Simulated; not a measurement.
# Mg2Ge (Fm-3m): mode 4 T1u against carriers, fitted and tested on a withheld row

The database entry behind the starting cell differs from later determinations by our own check (0.1 to 0.3 % short, probably kX units), so it need not match the best structure at ambient conditions.

System: Mg2Ge (Fm-3m), 2 Mg and 1 Ge in the cell. Cell as run: a = 4.445, b = 4.445, c = 4.445 Å, angles 60.0, 60.0, 60.0°, 3 atoms. From the study “Mg2Ge (Fm-3m): zone-centre modes against carrier density”.

Method: DFT LDA, scalar-relativistic, plane waves, PAW; PAW set soft_1. Settings shared by all rows: cutoff 420 eV. At 2 and 10 × 10²⁰ cm⁻³ the coarser mesh moves the optical modes by up to 0.39 cm⁻¹, a measure of the error left by the mesh there. The response is adiabatic: the carriers follow the ions at once. Where they cannot, as for a zone-centre mode faster than their scattering, measured shifts differ, and line shapes are not given here. A static distortion lets holes move between the bands that it splits, which a fast mode allows only in part, so this softening can be well above the one seen in Raman spectra.

Electrons count positive and holes negative; without the LO-TO term; modes are tracked from the neutral crystal by their patterns, and those within 0.3 cm⁻¹ of each other stand once; the cell of the neutral crystal is kept and the atoms are relaxed where symmetry leaves them free; all runs use 30×30×30 k points and Fermi-Dirac smearing of 0.03 eV.

The table, with one value held back:

```
carriers (10²⁰ cm⁻³)  mode 4 T1u (cm⁻¹)
                 -15             223.37
                 -10             222.94
                  -6             222.52
                  -4                  ?
                  -2             222.07
                  -1             221.95
                   0             221.83
```

Choose a law, fit it, and give the withheld mode 4 T1u (carriers = -4 10²⁰ cm⁻³).

**Law.** No simple law fixes the shift; it is smooth in the density once the band edge is well sampled, so an empirical parabola is fitted to the doped rows. In symbols, ω = c0 + c1 x + c2 x², x in 10²⁰ cm⁻³, with mode 4 T1u in cm⁻¹.

**Fit.** Least squares on 5 rows gives c0 = 221.823, c1 = -0.12659 and c2 = -0.0015557.

```
carriers (10²⁰ cm⁻³)  computed      fit  computed − fit
                 -15    223.37  223.372          -0.002
                 -10    222.94  222.933           0.007
                  -6    222.52  222.527          -0.007
                  -2    222.07  222.070           0.000
                  -1    221.95  221.948           0.002
```

At x = -4 the slope c1 + 2 c2 x is -0.114 cm⁻¹ for each 10²⁰ cm⁻³.

**Prediction.** At carriers = -4 10²⁰ cm⁻³ the law predicts 222.304 cm⁻¹. The computed value is 222.30 cm⁻¹, within one unit of its last digit of the prediction. The row lies between fitted rows, so this is an interpolation. The miss is of the size of the rounding of the printed values.

Measured cost of this study's runs, whether or not they are used above (LDA, Mg2Ge, 3 atoms, cutoff 420 eV), all on 4 threads of Arm Neoverse V2, shared host:

| run | charge | k-mesh | runs | wall time |
| --- | --- | --- | --- | --- |
| cell relaxation | 0 | 10×10×10 to 12×12×12 | 2 | 3.1 to 3.6 s each |
| SCF | 0 to +0.09317 | 30×30×30 | 7 | 9.4 to 11 s each |
| DFPT phonons | 0 to +0.09317 | 24×24×24 to 30×30×30 | 9 | 84 s to 2.6 min each |

[Logs are printed without paths, hosts, clocks, repeated set-up lines and the standing remarks that a program may print on its own settings, such as how far it seeks lower states.]

[Hosts, paths, dates, database ids (printed as entryN), source tags and the programs' standing remarks are cut or masked in the printed files.]
